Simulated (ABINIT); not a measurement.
# A GW run on Sr2GaSbO6 (I4/m) in ABINIT, with inputs changed, part 2 of 2

Aim: change inputs of a GW run on Sr2GaSbO6 (I4/m) and see what moves.

ABINIT 10.8.3; LDA and many-body steps on it, plane waves. Known limits of the many-body steps: not at the basis limit; no spin-orbit coupling; coarse k mesh.

So far. Step 4 (Broadening of the poles): Against G0W0 in ABINIT (2×2×2 mesh, 92 bands, screening to 87.1 eV, Godby-Needs plasmon pole), the gap moves by +0.000 eV. Step 5 (No symmetry in the self-energy): Against G0W0 in ABINIT (2×2×2 mesh, 92 bands, screening to 87.1 eV, Godby-Needs plasmon pole), the gap moves by −0.002 eV.

## Step 6: Smaller part of the screening matrix

Level of this step: G0W0 on LDA, plane waves, norm-conserving pseudopotentials (ABINIT).

File run.abi:

```
acell 3*1.0 Angstrom
rprim 
  -2.797294000000 2.797294000000 4.052986000000
  2.797294000000 -2.797294000000 4.052986000000
  2.797294000000 2.797294000000 -4.052986000000
ntypat 4
znucl 38 31 51 8
natom 10
typat 1 1 2 3 4 4 4 4 4 4
xred 
  0.750000000000 0.250000000000 0.500000000000
  0.250000000000 0.750000000000 0.500000000000
  0.000000000000 0.000000000000 0.000000000000
  0.500000000000 0.500000000000 0.000000000000
  0.791948000000 0.708613000000 0.500561000000
  0.291387000000 0.791948000000 0.083333333333
  0.708613000000 0.208052000000 0.916666666667
  0.208052000000 0.291387000000 0.499439000000
  0.747908000000 0.747908000000 0.000000000000
  0.252092000000 0.252092000000 0.000000000000
pp_dirpath "pseudos"
pseudos "Sr.upf, Ga.upf, Sb.upf, O.upf"
ecut 45
ngkpt 2 2 2
nshiftk 1
shiftk 0 0 0
kptopt 1
chksymbreak 0
istwfk *1
occopt 1
irdwfk 1
optdriver 4
nband 92
gwcalctyp 0
ecutsigx 45
symsigma 1
nkptgw 1
kptgw 
  0.0000000000 0.0000000000 0.0000000000
bdgw 
  49 52
ecuteps 0.8
irdscr 1
ppmodel 1
indata_prefix "in"
outdata_prefix "out"
tmpdata_prefix "tmp"
```

Started as:

```bash
OMP_NUM_THREADS=1 mpirun -n 4 abinit run.abi > log
```

Log:

```text
.Version 10.8.3 of ABINIT. v10.8.2 released Aug 2026.

 Symmetries : space group I4/m (# 87); Bravais tI (body-center tetrag.)
[... echo of the input left out ...]
== DATASET  1 ==================================================================
-   mpi_nproc: 4, omp_nthreads: 1 (-1 if OMP is not activated)

--- !DatasetInfo
iteration_state: {dtset: 1, }
dimensions: {natom: 10, nkpt: 4, mband: 92, nsppol: 1, nspinor: 1, nspden: 1, mpw: 12386, }
cutoff_energies: {ecut:  45.0, pawecutdg:  -1.0, }
electrons: {nelect:   1.00000000E+02, charge:   0.00000000E+00, occopt:   1.00000000E+00, tsmear:   1.00000000E-02, }

 SIGMA: Calculation of the GW corrections

 Based on a program developped by R.W. Godby, V. Olevano, G. Onida, and L. Reining.
 Incorporated in ABINIT by V. Olevano, G.-M. Rignanese, and M. Torrent.
.Using double precision arithmetic ; gwpc =  8

[... cell and pseudopotentials left out ...]
--------------------------------------------------------------------------------

 ==== K-mesh for the wavefunctions ====
 Number of points in the irreducible wedge :     4
[... list of points left out ...]
 Together with  8 symmetry operations and time-reversal symmetry
 yields     8 points in the full Brillouin Zone.

 ==== Q-mesh for screening function ====
 Number of points in the irreducible wedge :     4
[... list of points left out ...]
 Together with  8 symmetry operations and time-reversal symmetry
 yields     8 points in the full Brillouin Zone.

 vcoul_init : cutoff-mode = AUXILIARY_FUNCTION
 q-points for optical limit:   1
     1)      0.000010    0.000020    0.000030
 setmesh: FFT mesh size selected  =   120x  120x  120
          total number of points  =      1728000

 Number of electrons calculated from density =  100.0000; Expected =  100.0000
[...]
number of k-points in IBZ                           4
 number of q-points in IBZ                           4
 number of symmetry operations                       8
 number of k-points in BZ                            8
 number of q-points in BZ                            8
 number of frequencies for dSigma/dE                 9
 frequency step for dSigma/dE [eV]                0.25
 number of omega for Sigma on real axis              0
 max omega for Sigma on real axis  [eV]           0.00
 zcut for avoiding poles [eV]                     0.10

 EPSILON^-1 parameters (SCR file):
 dimension of the eps^-1 matrix on file            259
 dimension of the eps^-1 matrix used                27
 number of plane-waves for wavefunctions         12327
 number of bands                                    92
 number of q-points in IBZ                           4
 number of frequencies                               2
 number of real frequencies                          1
 number of imag frequencies                          1

 matrix elements of self-energy operator (all in [eV])

 Perturbative Calculation

--- !SelfEnergy_ee
iteration_state: {dtset: 1, }
kpoint     : [   0.000,    0.000,    0.000, ]
spin       : 1
KS_gap     :    1.186
QP_gap     :    3.875
Delta_QP_KS:    2.688
data: !SigmaeeData |
     Band     E0 <VxcDFT>   SigX SigC(E0)      Z dSigC/dE  Sig(E)    E-E0       E
       49   6.228 -19.734 -24.837   3.709   0.845  -0.183 -20.913  -1.178   5.050
       50   6.228 -19.734 -24.837   3.709   0.845  -0.183 -20.913  -1.178   5.050
       51   7.415 -18.274 -14.808  -1.710   0.860  -0.163 -16.764   1.510   8.925
       52  11.651 -10.837  -5.300  -3.126   0.872  -0.147  -8.734   2.102  13.753

== END DATASET(S) ==============================================================
================================================================================

 -outvars: echo values of variables after computation  --------
           etotal      0.0000000000E+00
            nband          92
             nkpt           4
          spgroup          87
 [... the other variables as echoed above ...]

 Calculation completed.
```

Elapsed: 18 s, on 4 MPI ranks of Arm Neoverse V1, shared host; peak memory 6.8 GiB; 71 s of CPU time.

Numbers from this step:

```
G0W0 gap on the points computed              : 3.875 eV
starting gap on the mesh                     : 1.186 eV
k of the valence top                         : 0, 0, 0
k of the conduction bottom                   : 0, 0, 0
Z at the valence top                         : 0.845
Z at the conduction bottom                   : 0.86
least direct G0W0 gap on the computed points : 3.875 eV
```

## Step 7: Scissors in G

Edit run.abi of step 6 so:

```diff
@@ -41,5 +41,6 @@
   49 52
-ecuteps 0.8
+ecuteps 3.2
 irdscr 1
 ppmodel 1
+mbpt_sciss 0.5 eV
 indata_prefix "in"
```

Log:

```text
.Version 10.8.3 of ABINIT. v10.8.2 released Aug 2026.

 Symmetries : space group I4/m (# 87); Bravais tI (body-center tetrag.)
[... echo of the input left out ...]
== DATASET  1 ==================================================================
-   mpi_nproc: 4, omp_nthreads: 1 (-1 if OMP is not activated)

--- !DatasetInfo
iteration_state: {dtset: 1, }
dimensions: {natom: 10, nkpt: 4, mband: 92, nsppol: 1, nspinor: 1, nspden: 1, mpw: 12386, }
cutoff_energies: {ecut:  45.0, pawecutdg:  -1.0, }
electrons: {nelect:   1.00000000E+02, charge:   0.00000000E+00, occopt:   1.00000000E+00, tsmear:   1.00000000E-02, }

 SIGMA: Calculation of the GW corrections

 Based on a program developped by R.W. Godby, V. Olevano, G. Onida, and L. Reining.
 Incorporated in ABINIT by V. Olevano, G.-M. Rignanese, and M. Torrent.
.Using double precision arithmetic ; gwpc =  8

[... cell and pseudopotentials left out ...]
--------------------------------------------------------------------------------

 ==== K-mesh for the wavefunctions ====
 Number of points in the irreducible wedge :     4
[... list of points left out ...]
 Together with  8 symmetry operations and time-reversal symmetry
 yields     8 points in the full Brillouin Zone.

 ==== Q-mesh for screening function ====
 Number of points in the irreducible wedge :     4
[... list of points left out ...]
 Together with  8 symmetry operations and time-reversal symmetry
 yields     8 points in the full Brillouin Zone.

 vcoul_init : cutoff-mode = AUXILIARY_FUNCTION
 q-points for optical limit:   1
     1)      0.000010    0.000020    0.000030
 setmesh: FFT mesh size selected  =   120x  120x  120
          total number of points  =      1728000

 Number of electrons calculated from density =  100.0000; Expected =  100.0000
[...]
number of q-points in IBZ                           4
 number of symmetry operations                       8
 number of k-points in BZ                            8
 number of q-points in BZ                            8
 number of frequencies for dSigma/dE                 9
 frequency step for dSigma/dE [eV]                0.25
 number of omega for Sigma on real axis              0
 max omega for Sigma on real axis  [eV]           0.00
 zcut for avoiding poles [eV]                     0.10
 scissor energy [eV]                              0.50

 EPSILON^-1 parameters (SCR file):
 dimension of the eps^-1 matrix on file            259
 dimension of the eps^-1 matrix used               259
 number of plane-waves for wavefunctions         12327
 number of bands                                    92
 number of q-points in IBZ                           4
 number of frequencies                               2
 number of real frequencies                          1
 number of imag frequencies                          1

 matrix elements of self-energy operator (all in [eV])

 Perturbative Calculation

--- !SelfEnergy_ee
iteration_state: {dtset: 1, }
kpoint     : [   0.000,    0.000,    0.000, ]
spin       : 1
KS_gap     :    1.186
QP_gap     :    3.020
Delta_QP_KS:    1.834
data: !SigmaeeData |
     Band     E0 <VxcDFT>   SigX SigC(E0)      Z dSigC/dE  Sig(E)    E-E0       E
       49   6.228 -19.734 -24.837   5.389   0.781  -0.280 -19.510   0.224   6.452
       50   6.228 -19.734 -24.837   5.389   0.781  -0.280 -19.510   0.224   6.452
       51   7.415 -18.274 -14.808  -1.073   0.823  -0.215 -16.216   2.058   9.472
       52  11.651 -10.837  -5.300  -2.988   0.865  -0.156  -8.565   2.272  13.923

== END DATASET(S) ==============================================================
================================================================================

 -outvars: echo values of variables after computation  --------
           etotal      0.0000000000E+00
            nband          92
             nkpt           4
          spgroup          87
 [... the other variables as echoed above ...]

 Calculation completed.
```

Wall time 19 s (4 MPI ranks); peak memory 6.7 GiB.

Numbers from this step:

```yaml
g0w0_gap_on_the_points_computed: 3.020 eV
starting_gap_on_the_mesh: 1.186 eV
k_of_the_valence_top: 0, 0, 0
k_of_the_conduction_bottom: 0, 0, 0
z_at_the_valence_top: 0.781
z_at_the_conduction_bottom: 0.823
least_direct_g0w0_gap_on_the_computed_points: 3.020 eV
```

## Step 8: A keyword of another program

Edit run.abi of step 7 so:

```diff
@@ -44,3 +44,3 @@
 ppmodel 1
-mbpt_sciss 0.5 eV
+nomega 100
 indata_prefix "in"
```

Log:

```text
.Version 10.8.3 of ABINIT. v10.8.2 released Aug 2026.

 Symmetries : space group I4/m (# 87); Bravais tI (body-center tetrag.)
================================================================================
 Values of the parameters that define the memory need of the present run
     intxc =       0    ionmov =       0      iscf =       7    lmnmax =       6
     lnmax =       6     mgfft =      72  mpssoang =       3    mqgrid =    3001
     natom =      10  nloc_mem =       1    nspden =       1   nspinor =       1
    nsppol =       1      nsym =       8    n1xccc =    2501    ntypat =       4
    occopt =       1   xclevel =       1
-    mband =          92        mffmem =           1         mkmem =           1
       mpw =       12386          nfft =      373248          nkpt =           4
================================================================================
  Rough estimation (10% accuracy) of disk space for files :
================================================================================

--------------------------------------------------------------------------------
------------- Echo of variables that govern the present computation ------------
--------------------------------------------------------------------------------
 -outvars: echo values of preprocessed input variables --------
            acell      1.8897261259E+00  1.8897261259E+00  1.8897261259E+00 Bohr

             bdgw          49      52
      chksymbreak           0
             ecut      4.50000000E+01 Hartree
          ecuteps      3.20000000E+00 Hartree
         ecutsigx      4.50000000E+01 Hartree
          ecutwfn      4.50000000E+01 Hartree
-          fftalg         312
           irdscr           1
           irdwfk           1

              ixc       -1012
[...]
npwwfn       12327
             nsym           8
           ntypat           4
              occ      2.000000  2.000000  2.000000  2.000000  2.000000  2.000000
                       2.000000  2.000000  2.000000  2.000000  2.000000  2.000000
                       2.000000  2.000000  2.000000  2.000000  2.000000  2.000000
                       2.000000  2.000000  2.000000  2.000000  2.000000  2.000000
[...]
2.000000  2.000000  0.000000  0.000000  0.000000  0.000000
   [... 5 further rows ...]
                       0.000000  0.000000  0.000000  0.000000  0.000000  0.000000
                       0.000000  0.000000
        optdriver           4
            rprim     -2.7972940000E+00  2.7972940000E+00  4.0529860000E+00
[...]
spgroup          87

             xred      7.5000000000E-01  2.5000000000E-01  5.0000000000E-01
[...]
7.4790800000E-01  7.4790800000E-01  0.0000000000E+00
                       2.5209200000E-01  2.5209200000E-01  0.0000000000E+00
            znucl       38.00000   31.00000   51.00000    8.00000

================================================================================

 chkinp: Checking input parameters for consistency.

--- !ERROR
message: |
    Found token: `NOMEGA` in the input file.
    This name is not one of the registered input variable names (see
    Action: check your input file. Perhaps you mistyped the input variable,
    or specified "img", although this was not permitted for this input variable.

--- !ERROR
message: |
    Found token: `NOMEGA` in the input file.
    This name is not one of the registered input variable names (see
    Action: check your input file. Perhaps you mistyped the input variable,
    or specified "img", although this was not permitted for this input variable.

--- from the log ---
Found token: `NOMEGA` in the input file.
    This name is not one of the registered input variable names (see
    Action: check your input file. Perhaps you mistyped the input variable,
    or specified "img", although this was not permitted for this input variable.
```

It took 0.82 s on 4 MPI ranks; peak memory 0.05 GiB.

The run stopped with an error after 0.82 s.

The program's words: Found token: `NOMEGA` in the input file. This name is not one of the registered input variable names (see Action: check your input file. Perhaps you mistyped the input variable, or specified "img", although this was not permitted for this input variable.

The fault put into this input: a keyword of another program.

## Step 9: Point off the mesh

Edit run.abi of step 8 so:

```diff
@@ -38,5 +38,5 @@
 kptgw 
-  0.0000000000 0.0000000000 0.0000000000
+  0.137 0.291 0
 bdgw 
-  49 52
+  50 51
 ecuteps 3.2
@@ -44,3 +44,2 @@
 ppmodel 1
-nomega 100
 indata_prefix "in"
```

Log:

```text
.Version 10.8.3 of ABINIT. v10.8.2 released Aug 2026.

 Symmetries : space group I4/m (# 87); Bravais tI (body-center tetrag.)
================================================================================
 Values of the parameters that define the memory need of the present run
     intxc =       0    ionmov =       0      iscf =       7    lmnmax =       6
     lnmax =       6     mgfft =      72  mpssoang =       3    mqgrid =    3001
     natom =      10  nloc_mem =       1    nspden =       1   nspinor =       1
    nsppol =       1      nsym =       8    n1xccc =    2501    ntypat =       4
    occopt =       1   xclevel =       1
-    mband =          92        mffmem =           1         mkmem =           1
       mpw =       12386          nfft =      373248          nkpt =           4
================================================================================
  Rough estimation (10% accuracy) of disk space for files :
================================================================================

--------------------------------------------------------------------------------
------------- Echo of variables that govern the present computation ------------
--------------------------------------------------------------------------------
 -outvars: echo values of preprocessed input variables --------
            acell      1.8897261259E+00  1.8897261259E+00  1.8897261259E+00 Bohr

             bdgw          50      51
      chksymbreak           0
             ecut      4.50000000E+01 Hartree
          ecuteps      3.20000000E+00 Hartree
         ecutsigx      4.50000000E+01 Hartree
          ecutwfn      4.50000000E+01 Hartree
-          fftalg         312
           irdscr           1
           irdwfk           1

              ixc       -1012
[...]
--- l  ekb(1:nproj) -->
[...]
pspatm: atomic psp has been read  and splines computed

- Sb Generated using ONCVPSP code by D. R. Hamann
- 51.00000  23.00000  180309                  znucl, zion, pspdat
12 -1012 2 -1 1416                            pspcod,pspxc,lmax,lloc,mmax
     nproj     2     2     2
  pspatm : epsatm=   28.31692806
         --- l  ekb(1:nproj) -->
[...]
pspatm: atomic psp has been read  and splines computed

- O Generated using ONCVPSP code by D. R. Hamann
-  8.00000   6.00000  201201                  znucl, zion, pspdat
12 -1012 2 -1 926                             pspcod,pspxc,lmax,lloc,mmax
     nproj     2     2     1
  pspatm : epsatm=    6.24525921
         --- l  ekb(1:nproj) -->
             0    7.204246    0.988881
             1   -5.310798   -1.313052
             2   -1.033686
 pspatm: atomic psp has been read  and splines computed

   1.12128021E+04                                ecore*ucvol(ha*bohr**3)
--------------------------------------------------------------------------------

 ==== K-mesh for the wavefunctions ====
 Number of points in the irreducible wedge :     4
 Reduced coordinates and weights :

     1)     0.00000000E+00  0.00000000E+00  0.00000000E+00       0.12500
     2)     5.00000000E-01  0.00000000E+00  0.00000000E+00       0.50000
     3)     5.00000000E-01  5.00000000E-01  0.00000000E+00       0.25000
     4)     5.00000000E-01  5.00000000E-01  5.00000000E-01       0.12500

 Together with  8 symmetry operations and time-reversal symmetry
 yields     8 points in the full Brillouin Zone.

--- !ERROR
message: |
    k-point [ 1.3700E-01,  2.9100E-01,  0.0000E+00]  not in the list of k points treated in the preparatory SCF run.
     Change kptgw, or shiftk of previous run.

--- !ERROR
message: |
    k-point [ 1.3700E-01,  2.9100E-01,  0.0000E+00]  not in the list of k points treated in the preparatory SCF run.
     Change kptgw, or shiftk of previous run.

--- from the log ---
k-point [ 1.3700E-01,  2.9100E-01,  0.0000E+00]  not in the list of k points treated in the preparatory SCF run.
     Change kptgw, or shiftk of previous run.
```

The job ended after 4 s (4 MPI ranks; peak memory 0.19 GiB).

The run stopped with an error after 4 s.

The program's words: k-point [ 1.3700E-01,  2.9100E-01,  0.0000E+00]  not in the list of k points treated in the preparatory SCF run. Change kptgw, or shiftk of previous run.

The fault put into this input: point off the mesh.

## Step 10: The runs together

Times are wall times on 4 MPI ranks of Arm Neoverse V1, shared host, good to a factor of about two. A run's time includes the screening step that it read.

| run | mesh | bands | screening cutoff (eV) | DFT gap (eV) | gap on the mesh (eV) | direct (eV) | ε∞ used | time |
| --- | --- | --- | --- | --- | --- | --- | --- | --- |
| base | 2×2×2 | 92 | 87.1 | 1.186 | 2.971 | 2.971 | 6.13 | 77 s |
| broadening of the poles | 2×2×2 | 92 | 87.1 | 1.186 | 2.971 | 2.971 | 6.13 | 77 s |
| no symmetry in the self-energy | 2×2×2 | 92 | 87.1 | 1.186 | 2.969 | 2.969 | 6.13 | 89 s |
| smaller part of the screening matrix | 2×2×2 | 92 | 21.8 | 1.186 | 3.875 | 3.875 | 6.13 | 76 s |
| scissors in G | 2×2×2 | 92 | 87.1 | 1.186 | 3.020 | 3.020 | 6.13 | 77 s |

## Step 11: Outcome

```
base                                 : 2.971 eV
broadening of the poles              : 2.971 eV
no symmetry in the self-energy       : 2.969 eV
smaller part of the screening matrix : 3.875 eV
scissors in G                        : 3.020 eV
known limits                         : not at the basis limit; no spin-orbit coupling; coarse k mesh
```

In words: Broadening of the poles: no change against base (keys changed: zcut). No symmetry in the self-energy: −0.002 eV against base (keys changed: symsigma). Smaller part of the screening matrix: +0.904 eV against base (keys changed: ecuteps). Scissors in G: +0.049 eV against base (keys changed: mbpt_sciss). Bands and cutoff are finite, so the gap is not at the basis limit. The miss can reach some tenths of an eV and take either sign; the mesh is an error of its own. In the G0W0 runs levels were corrected at 1 k point alone, so a gap called «on the mesh» is the least over those, and an edge elsewhere would be missed. The 2×2×2 mesh is coarse for this cell, which bears on the long-range parts of exchange and screening. The many-body steps are scalar-relativistic: spin-orbit coupling is not in them.

[Paths, hosts, dates, memory and timing lines, banners, echoed tables and standing remarks are left out of the program output.]

[Logs are printed without paths, hosts, clocks, repeated set-up lines and the standing remarks that a program may print on its own settings, such as how far it seeks lower states.]

[Runs of the session that timed out or met a known fault of the program may be left out.]

[Hosts, paths, dates, database ids (printed as entryN), source tags and the programs' standing remarks are cut or masked in the printed files.]

[G0W0 gaps are taken among the corrected bands and points alone; a level outside them can change the order at an edge.]

[Where the unnamed code stands beside ABINIT at settings called matched, ABINIT's density can come from a denser mesh and the files from another edition; pairs whose starting gaps differed by over 0.03 eV were left out, so agreement reads better than it is.]
